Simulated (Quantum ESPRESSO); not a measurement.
# ZnSe (Stilleite) under uniaxial strain along [110], part 2 of 3

How do the gap, the valleys and the masses of ZnSe (Stilleite) change under stress along [110]? The cell was relaxed beforehand at this level; its volume lies 3.3 % over that of the starting entry.

Quantum ESPRESSO 7.5; DFT PBE, scalar-relativistic, plane waves, PseudoDojo norm-conserving pseudopotentials, table sr-pbe-0.4.1-standard.

So far, gap (eV): step 4 (band edges, strain +0 %) 1.16; step 6 (strain -0.005) 1.15; step 8 (strain 0.005) 1.14.

### 9. Cell, strain -1 %

The cell differs from the one that the last finished run ended in (c 4.072 → 4.011 Å, α 59.8 → 60.3°, β 59.8 → 60.3°; other edges change by under 0.2 %).

File relax.in:

```
&control
   calculation = 'relax'
   prefix = 'x'
   outdir = './tmp'
   pseudo_dir = './pseudo'
   tprnfor = .true.
   tstress = .true.
   forc_conv_thr = 1.5d-04
   etot_conv_thr = 1.0d-06
   nstep = 40
/
&system
   ibrav = 0
   nat = 2
   ntyp = 2
   ecutwfc = 86.0
   occupations = 'smearing'
   smearing = 'gaussian'
   degauss = 0.001
/
&electrons
   conv_thr = 1.0d-10
   mixing_beta = 0.7
   electron_maxstep = 100
/
&ions
/
ATOMIC_SPECIES
 Zn     65.3800  Zn.upf
 Se     78.9710  Se.upf
CELL_PARAMETERS angstrom
    -0.014776186    2.850811858    2.880358872
     2.850811858   -0.014776186    2.880358872
     2.836035672    2.836035672    0.000000000
ATOMIC_POSITIONS crystal
 Zn     0.000000000   0.000000000   0.000000000
 Se     0.750000000   0.750000000   0.750000000
K_POINTS automatic
 6 6 6 0 0 0
```

Run with:

```
$ OMP_NUM_THREADS=1 mpirun -n 4 pw.x -nk 4 -in relax.in > relax.out
```

What it wrote:

```text
[banner, memory and clock lines left out]
Program PWSCF v.7.5

     Message from routine setup:
     using ibrav=0 with symmetry is DISCOURAGED, use correct ibrav instead

     G-vector sticks info

     bravais-lattice index     =            0
     lattice parameter (alat)  =       7.6584  a.u.
     unit-cell volume          =     315.9357 (a.u.)^3
     number of atoms/cell      =            2
     number of atomic types    =            2
[...]
bfgs converged in   5 scf cycles and   4 bfgs steps
     (criteria: energy <  1.0E-06 Ry, force <  1.5E-04 Ry/Bohr)

     End of BFGS Geometry Optimization

     Final energy             =    -660.6602461933 Ry

     File ./tmp/x.bfgs deleted, as requested
Begin final coordinates

ATOMIC_POSITIONS (crystal)
Zn               0.0008469998        0.0008469998       -0.0008469998
Se               0.7491530002        0.7491530002        0.7508469998
End final coordinates

     XML data file, charge density, pseudopotentials, collected wavefunctions
[key lines of the parts left out:]
!    total energy              =    -660.66024619 Ry
the Fermi energy is     8.5020 ev
convergence has been achieved in   5 iterations
```

It took 57 s on 4 MPI ranks of Arm Neoverse V2, shared host; peak memory 0.18 GiB; 3.8 min of CPU time.

Hardly anything moved in the relaxation; the energy changed by under 0.2 meV an atom.

With a free strain of +0.03 % and +0.55 %, built into this cell, the stress on the free axes is gone.

### 10. Band edges, strain -1 %

File bands.in:

```
&control
  verbosity = 'high'
   calculation = 'bands'
   prefix = 'x'
   outdir = './tmp'
   pseudo_dir = './pseudo'
/
&system
  nbnd = 26
   ibrav = 0
   nat = 2
   ntyp = 2
   ecutwfc = 86.0
   occupations = 'smearing'
   smearing = 'gaussian'
   degauss = 0.001
/
&electrons
  diago_full_acc = .true.
  diago_thr_init = 1.0d-9
   conv_thr = 1.0d-10
   mixing_beta = 0.7
   electron_maxstep = 100
/
ATOMIC_SPECIES
 Zn     65.3800  Zn.upf
 Se     78.9710  Se.upf
CELL_PARAMETERS angstrom
    -0.014776186    2.850811858    2.880358872
     2.850811858   -0.014776186    2.880358872
     2.836035672    2.836035672    0.000000000
ATOMIC_POSITIONS crystal
 Zn     0.000847000   0.000847000  -0.000847000
 Se     0.749153000   0.749153000   0.750847000
K_POINTS crystal
 106
   0.000000000  0.000000000  0.000000000 1
  -0.000018814  0.003629766  0.003610953 1
   0.003629766 -0.000018814  0.003610953 1
   0.003667387  0.003667387  0.000000000 1
   0.002553329  0.002553329  0.005106658 1
  -0.002579936  0.002579936  0.000000000 1
   0.002579931  0.005159867  0.002553329 1
  -0.002606537 -0.000026602  0.002553329 1
      [... 98 more points cut here ...]
```

Run with:

```
$ OMP_NUM_THREADS=1 mpirun -n 4 pw.x -nk 4 -in bands.in > bands.out
```

What it wrote:

```text
[banner, memory and clock lines left out]
Program PWSCF v.7.5

     Atomic positions and unit cell read from directory:
     ./tmp/x.save/

     Message from routine setup:
     using ibrav=0 with symmetry is DISCOURAGED, use correct ibrav instead

     G-vector sticks info

     bravais-lattice index     =            0
     lattice parameter (alat)  =       7.6584  a.u.
     unit-cell volume          =     315.9357 (a.u.)^3
     number of atoms/cell      =            2
     number of atomic types    =            2
     number of electrons       =        36.00
[...]
k = 0.0052 0.0000-0.0000 (  4269 PWs)   bands (ev):

[...]
19.4801  20.8154

          k = 0.0000 0.0052-0.0000 (  4269 PWs)   bands (ev):

[...]
19.4801  20.8154

          k =-0.0000 0.0000 0.0052 (  4269 PWs)   bands (ev):

[...]
19.4833  20.8184

     [... levels at further points cut ...]
          k = 0.0112-0.0112-0.0112 (  4267 PWs)   bands (ev):

[...]
-38.8854  -5.1193   1.5118   1.5136   1.5180   1.8553   1.8578   7.8989
     7.9354   7.9996   9.1716  13.7196  13.7889  13.8468  17.8122  19.2703
    19.4578  20.8323

     XML data file, pseudopotentials, collected wavefunctions
```

It took 20 s on 4 MPI ranks; peak memory 0.18 GiB.

Principal masses from central differences at 0.008 and 0.03 1/Å; none where several bands meet, where no mass tensor could be fitted or where the gap at the point is too small for a parabola; 0.04 and 0.08 1/Å away from Γ, extrapolated to zero step, since the plane-wave count jumps with k; none for the valence maximum, since another band lies close below it and the curvature changes within a few kT or between the two step lengths. Band extrema:

```
      band  point  k1  k2  k3  valleys in the zone  degeneracy  E - E_VBM (eV)  direct gap there (eV)  m1 (m_e)  m2 (m_e)  m3 (m_e)  DOS mass of one valley (m_e)  conductivity mass (m_e)  non-parabolicity (1/eV)
conduction      Γ   0   0   0                    1           1           1.133                  1.133    0.0896    0.0907    0.0912                        0.0905                   0.0905                     0.87
   valence      Γ   0   0   0                    1           1               0                  1.133         -         -         -                             -                        -                        -
```

The gap is 1.133 eV, -27 meV against the first member of the series.

### 11. Cell, strain +1 %

The cell differs from the one that the last finished run ended in (c 4.011 → 4.092 Å, α 60.3 → 59.7°, β 60.3 → 59.7°; other edges change by under 0.2 %).

Changes to relax.in since step 9:

```diff
@@ -31,5 +31,5 @@
 CELL_PARAMETERS angstrom
-    -0.014776186    2.850811858    2.880358872
-     2.850811858   -0.014776186    2.880358872
-     2.836035672    2.836035672    0.000000000
+     0.014670876    2.878658446    2.849559288
+     2.878658446    0.014670876    2.849559288
+     2.893329322    2.893329322    0.000000000
 ATOMIC_POSITIONS crystal
```

Run with:

```
$ OMP_NUM_THREADS=1 mpirun -n 4 pw.x -nk 4 -in relax.in > relax.out
```

What it wrote:

```text
[banner, memory and clock lines left out]
Program PWSCF v.7.5

     Message from routine setup:
     using ibrav=0 with symmetry is DISCOURAGED, use correct ibrav instead

     G-vector sticks info

     bravais-lattice index     =            0
     lattice parameter (alat)  =       7.6544  a.u.
     unit-cell volume          =     318.6936 (a.u.)^3
     number of atoms/cell      =            2
     number of atomic types    =            2
[...]
bfgs converged in   5 scf cycles and   4 bfgs steps
     (criteria: energy <  1.0E-06 Ry, force <  1.5E-04 Ry/Bohr)

     End of BFGS Geometry Optimization

     Final energy             =    -660.6602522109 Ry

     File ./tmp/x.bfgs deleted, as requested
Begin final coordinates

ATOMIC_POSITIONS (crystal)
Zn              -0.0008134136       -0.0008134136        0.0008134136
Se               0.7508134136        0.7508134136        0.7491865864
End final coordinates

     XML data file, charge density, pseudopotentials, collected wavefunctions
[key lines of the parts left out:]
!    total energy              =    -660.66025221 Ry
the Fermi energy is     8.3094 ev
convergence has been achieved in   5 iterations
```

It took 57 s on 4 MPI ranks; peak memory 0.18 GiB; 3.8 min of CPU time.

With a free strain of -0.02 % and -0.53 %, built into this cell, the stress on the free axes is gone.

### 12. Band edges, strain +1 %

File bands.in:

```
&control
  verbosity = 'high'
   calculation = 'bands'
   prefix = 'x'
   outdir = './tmp'
   pseudo_dir = './pseudo'
/
&system
  nbnd = 26
   ibrav = 0
   nat = 2
   ntyp = 2
   ecutwfc = 86.0
   occupations = 'smearing'
   smearing = 'gaussian'
   degauss = 0.001
/
&electrons
  diago_full_acc = .true.
  diago_thr_init = 1.0d-9
   conv_thr = 1.0d-10
   mixing_beta = 0.7
   electron_maxstep = 100
/
ATOMIC_SPECIES
 Zn     65.3800  Zn.upf
 Se     78.9710  Se.upf
CELL_PARAMETERS angstrom
     0.014670876    2.878658446    2.849559288
     2.878658446    0.014670876    2.849559288
     2.893329322    2.893329322    0.000000000
ATOMIC_POSITIONS crystal
 Zn    -0.000813414  -0.000813414   0.000813414
 Se     0.750813414   0.750813414   0.749186586
K_POINTS crystal
 106
   0.000000000  0.000000000  0.000000000 1
   0.000018680  0.003665222  0.003683901 1
   0.003665222  0.000018680  0.003683901 1
   0.003628172  0.003628172  0.000000000 1
   0.002604912  0.002604912  0.005209823 1
  -0.002578495  0.002578495  0.000000000 1
   0.002578713  0.005157208  0.002604912 1
  -0.002552296  0.000026198  0.002604912 1
      [... 98 more points cut here ...]
```

Run with:

```
$ OMP_NUM_THREADS=1 mpirun -n 4 pw.x -nk 4 -in bands.in > bands.out
```

What it wrote:

```text
[banner, memory and clock lines left out]
Program PWSCF v.7.5

     Atomic positions and unit cell read from directory:
     ./tmp/x.save/

     Message from routine setup:
     using ibrav=0 with symmetry is DISCOURAGED, use correct ibrav instead

     G-vector sticks info

     bravais-lattice index     =            0
     lattice parameter (alat)  =       7.6544  a.u.
     unit-cell volume          =     318.6936 (a.u.)^3
     number of atoms/cell      =            2
     number of atomic types    =            2
     number of electrons       =        36.00
[...]
k = 0.0052-0.0000 0.0000 (  4304 PWs)   bands (ev):

[...]
19.3278  20.7266

          k =-0.0000 0.0052 0.0000 (  4304 PWs)   bands (ev):

[...]
19.3278  20.7266

          k = 0.0000-0.0000 0.0052 (  4307 PWs)   bands (ev):

[...]
19.3254  20.7252

     [... levels at further points cut ...]
          k = 0.0112-0.0112-0.0112 (  4301 PWs)   bands (ev):

[...]
-38.9955  -5.1948   1.4109   1.4138   1.4159   1.7468   1.7490   7.7910
     7.8075   7.8498   9.0098  13.6045  13.6554  13.7143  17.6508  19.1294
    19.3028  20.7607

     XML data file, pseudopotentials, collected wavefunctions
```

Wall time 21 s (4 MPI ranks); peak memory 0.18 GiB; 82 s of CPU time.

Principal masses from central differences at 0.008 and 0.03 1/Å; none where several bands meet, where no mass tensor could be fitted or where the gap at the point is too small for a parabola; 0.04 and 0.08 1/Å away from Γ, extrapolated to zero step, since the plane-wave count jumps with k; none for the valence maximum, since another band lies close below it and the curvature changes within a few kT or between the two step lengths. Band extrema:

```
      band  point  k1  k2  k3  valleys in the zone  degeneracy  E - E_VBM (eV)  direct gap there (eV)  m1 (m_e)  m2 (m_e)  m3 (m_e)  DOS mass of one valley (m_e)  conductivity mass (m_e)  non-parabolicity (1/eV)
conduction      Γ   0   0   0                    1           1           1.118                  1.118    0.0882    0.0886    0.0897                        0.0888                   0.0888                     0.89
   valence      Γ   0   0   0                    1           1               0                  1.118         -         -         -                             -                        -                        -
```

The gap is 1.118 eV, -41 meV against the first member of the series.

### 13. Cell, strain -1.5 %

The cell differs from the one that the last finished run ended in (c 4.092 → 3.991 Å, α 59.7 → 60.5°, β 59.7 → 60.5°; other edges change by under 0.2 %).

Changes to relax.in since step 11:

```diff
@@ -31,5 +31,5 @@
 CELL_PARAMETERS angstrom
-     0.014670876    2.878658446    2.849559288
-     2.878658446    0.014670876    2.849559288
-     2.893329322    2.893329322    0.000000000
+    -0.022081713    2.843793973    2.888134857
+     2.843793973   -0.022081713    2.888134857
+     2.821712260    2.821712260    0.000000000
 ATOMIC_POSITIONS crystal
```

Run with:

```
$ OMP_NUM_THREADS=1 mpirun -n 4 pw.x -nk 4 -in relax.in > relax.out
```

What it wrote:

```text
[banner, memory and clock lines left out]
Program PWSCF v.7.5

     Message from routine setup:
     using ibrav=0 with symmetry is DISCOURAGED, use correct ibrav instead

     G-vector sticks info

     bravais-lattice index     =            0
     lattice parameter (alat)  =       7.6596  a.u.
     unit-cell volume          =     315.2203 (a.u.)^3
     number of atoms/cell      =            2
     number of atomic types    =            2
[...]
bfgs converged in   6 scf cycles and   5 bfgs steps
     (criteria: energy <  1.0E-06 Ry, force <  1.5E-04 Ry/Bohr)

     End of BFGS Geometry Optimization

     Final energy             =    -660.6601396561 Ry

     File ./tmp/x.bfgs deleted, as requested
Begin final coordinates

ATOMIC_POSITIONS (crystal)
Zn               0.0012755713        0.0012755713       -0.0012755713
Se               0.7487244287        0.7487244287        0.7512755713
End final coordinates

     XML data file, charge density, pseudopotentials, collected wavefunctions
[key lines of the parts left out:]
!    total energy              =    -660.66013966 Ry
the Fermi energy is     8.5556 ev
convergence has been achieved in   1 iterations
```

Elapsed: 60 s, on 4 MPI ranks; peak memory 0.18 GiB.

With a free strain of +0.04 % and +0.82 %, built into this cell, the stress on the free axes is gone.

### 14. Band edges, strain -1.5 %

File bands.in:

```
&control
  verbosity = 'high'
   calculation = 'bands'
   prefix = 'x'
   outdir = './tmp'
   pseudo_dir = './pseudo'
/
&system
  nbnd = 26
   ibrav = 0
   nat = 2
   ntyp = 2
   ecutwfc = 86.0
   occupations = 'smearing'
   smearing = 'gaussian'
   degauss = 0.001
/
&electrons
  diago_full_acc = .true.
  diago_thr_init = 1.0d-9
   conv_thr = 1.0d-10
   mixing_beta = 0.7
   electron_maxstep = 100
/
ATOMIC_SPECIES
 Zn     65.3800  Zn.upf
 Se     78.9710  Se.upf
CELL_PARAMETERS angstrom
    -0.022081713    2.843793973    2.888134857
     2.843793973   -0.022081713    2.888134857
     2.821712260    2.821712260    0.000000000
ATOMIC_POSITIONS crystal
 Zn     0.001275571   0.001275571  -0.001275571
 Se     0.748724429   0.748724429   0.751275571
K_POINTS crystal
 106
   0.000000000  0.000000000  0.000000000 1
  -0.000028115  0.003620831  0.003592716 1
   0.003620831 -0.000028115  0.003592716 1
   0.003677288  0.003677288  0.000000000 1
   0.002540434  0.002540434  0.005080867 1
  -0.002580195  0.002580195  0.000000000 1
   0.002580354  0.005160549  0.002540434 1
  -0.002620115 -0.000039921  0.002540434 1
      [... 98 more points cut here ...]
```

Run with:

```
$ OMP_NUM_THREADS=1 mpirun -n 4 pw.x -nk 4 -in bands.in > bands.out
```

What it wrote:

```text
[banner, memory and clock lines left out]
Program PWSCF v.7.5

     Atomic positions and unit cell read from directory:
     ./tmp/x.save/

     Message from routine setup:
     using ibrav=0 with symmetry is DISCOURAGED, use correct ibrav instead

     G-vector sticks info

     bravais-lattice index     =            0
     lattice parameter (alat)  =       7.6596  a.u.
     unit-cell volume          =     315.2203 (a.u.)^3
     number of atoms/cell      =            2
     number of atomic types    =            2
     number of electrons       =        36.00
[...]
k = 0.0052 0.0000 0.0000 (  4253 PWs)   bands (ev):

[...]
19.5667  20.7791

          k = 0.0000 0.0052 0.0000 (  4253 PWs)   bands (ev):

[...]
19.5667  20.7791

          k =-0.0000 0.0000 0.0052 (  4253 PWs)   bands (ev):

[...]
19.5699  20.7824

     [... levels at further points cut ...]
          k = 0.0112-0.0112-0.0112 (  4253 PWs)   bands (ev):

[...]
-38.8551  -5.0991   1.5370   1.5395   1.5465   1.8829   1.8867   7.9212
     7.9578   8.0554   9.2121  13.7229  13.8264  13.9121  17.8552  19.2590
    19.5445  20.7985

     XML data file, pseudopotentials, collected wavefunctions
```

Run time: 20 s. Hardware: 4 MPI ranks; peak memory 0.18 GiB; 78 s of CPU time.

Principal masses from central differences at 0.008 and 0.03 1/Å; none where several bands meet, where no mass tensor could be fitted or where the gap at the point is too small for a parabola; 0.04 and 0.08 1/Å away from Γ, extrapolated to zero step, since the plane-wave count jumps with k; none for the valence maximum, since another band lies close below it and the curvature changes within a few kT or between the two step lengths. Band extrema:

```
      band  point  k1  k2  k3  valleys in the zone  degeneracy  E - E_VBM (eV)  direct gap there (eV)  m1 (m_e)  m2 (m_e)  m3 (m_e)  DOS mass of one valley (m_e)  conductivity mass (m_e)  non-parabolicity (1/eV)
conduction      Γ   0   0   0                    1           1           1.118                  1.118    0.0895    0.0911     0.092                        0.0909                   0.0909                     0.86
   valence      Γ   0   0   0                    1           1               0                  1.118         -         -         -                             -                        -                        -
```

The gap is 1.118 eV, -42 meV against the first member of the series.

### 15. Cell, strain +1.5 %

The cell differs from the one that the last finished run ended in (c 3.991 → 4.112 Å, α 60.5 → 59.5°, β 60.5 → 59.5°; other edges change by under 0.2 %).

Changes to relax.in since step 13:

```diff
@@ -31,5 +31,5 @@
 CELL_PARAMETERS angstrom
-    -0.022081713    2.843793973    2.888134857
-     2.843793973   -0.022081713    2.888134857
-     2.821712260    2.821712260    0.000000000
+     0.021958246    2.885694489    2.841823765
+     2.885694489    0.021958246    2.841823765
+     2.907652734    2.907652734    0.000000000
 ATOMIC_POSITIONS crystal
```

Run with:

```
$ OMP_NUM_THREADS=1 mpirun -n 4 pw.x -nk 4 -in relax.in > relax.out
```

What it wrote:

```text
[banner, memory and clock lines left out]
Program PWSCF v.7.5

     Message from routine setup:
     using ibrav=0 with symmetry is DISCOURAGED, use correct ibrav instead

     G-vector sticks info

     bravais-lattice index     =            0
     lattice parameter (alat)  =       7.6537  a.u.
     unit-cell volume          =     319.3738 (a.u.)^3
     number of atoms/cell      =            2
     number of atomic types    =            2
[...]
bfgs converged in   6 scf cycles and   5 bfgs steps
     (criteria: energy <  1.0E-06 Ry, force <  1.5E-04 Ry/Bohr)

     End of BFGS Geometry Optimization

     Final energy             =    -660.6601544661 Ry

     File ./tmp/x.bfgs deleted, as requested
Begin final coordinates

ATOMIC_POSITIONS (crystal)
Zn              -0.0012061957       -0.0012061957        0.0012061957
Se               0.7512061957        0.7512061957        0.7487938043
End final coordinates

     XML data file, charge density, pseudopotentials, collected wavefunctions
[key lines of the parts left out:]
!    total energy              =    -660.66015447 Ry
the Fermi energy is     8.2710 ev
convergence has been achieved in   1 iterations
```

The job ended after 60 s (4 MPI ranks; peak memory 0.18 GiB; 4 min of CPU time).

With a free strain of -0.03 % and -0.80 %, built into this cell, the stress on the free axes is gone.

[end of part 2 of 3]

[Launcher and loader lines and one remark on files are left out of these logs.]

[Logs are printed without paths, hosts, clocks, repeated set-up lines and the standing remarks that a program may print on its own settings, such as how far it seeks lower states.]

[Hosts, paths, dates, database ids (printed as entryN), source tags and the programs' standing remarks are cut or masked in the printed files.]
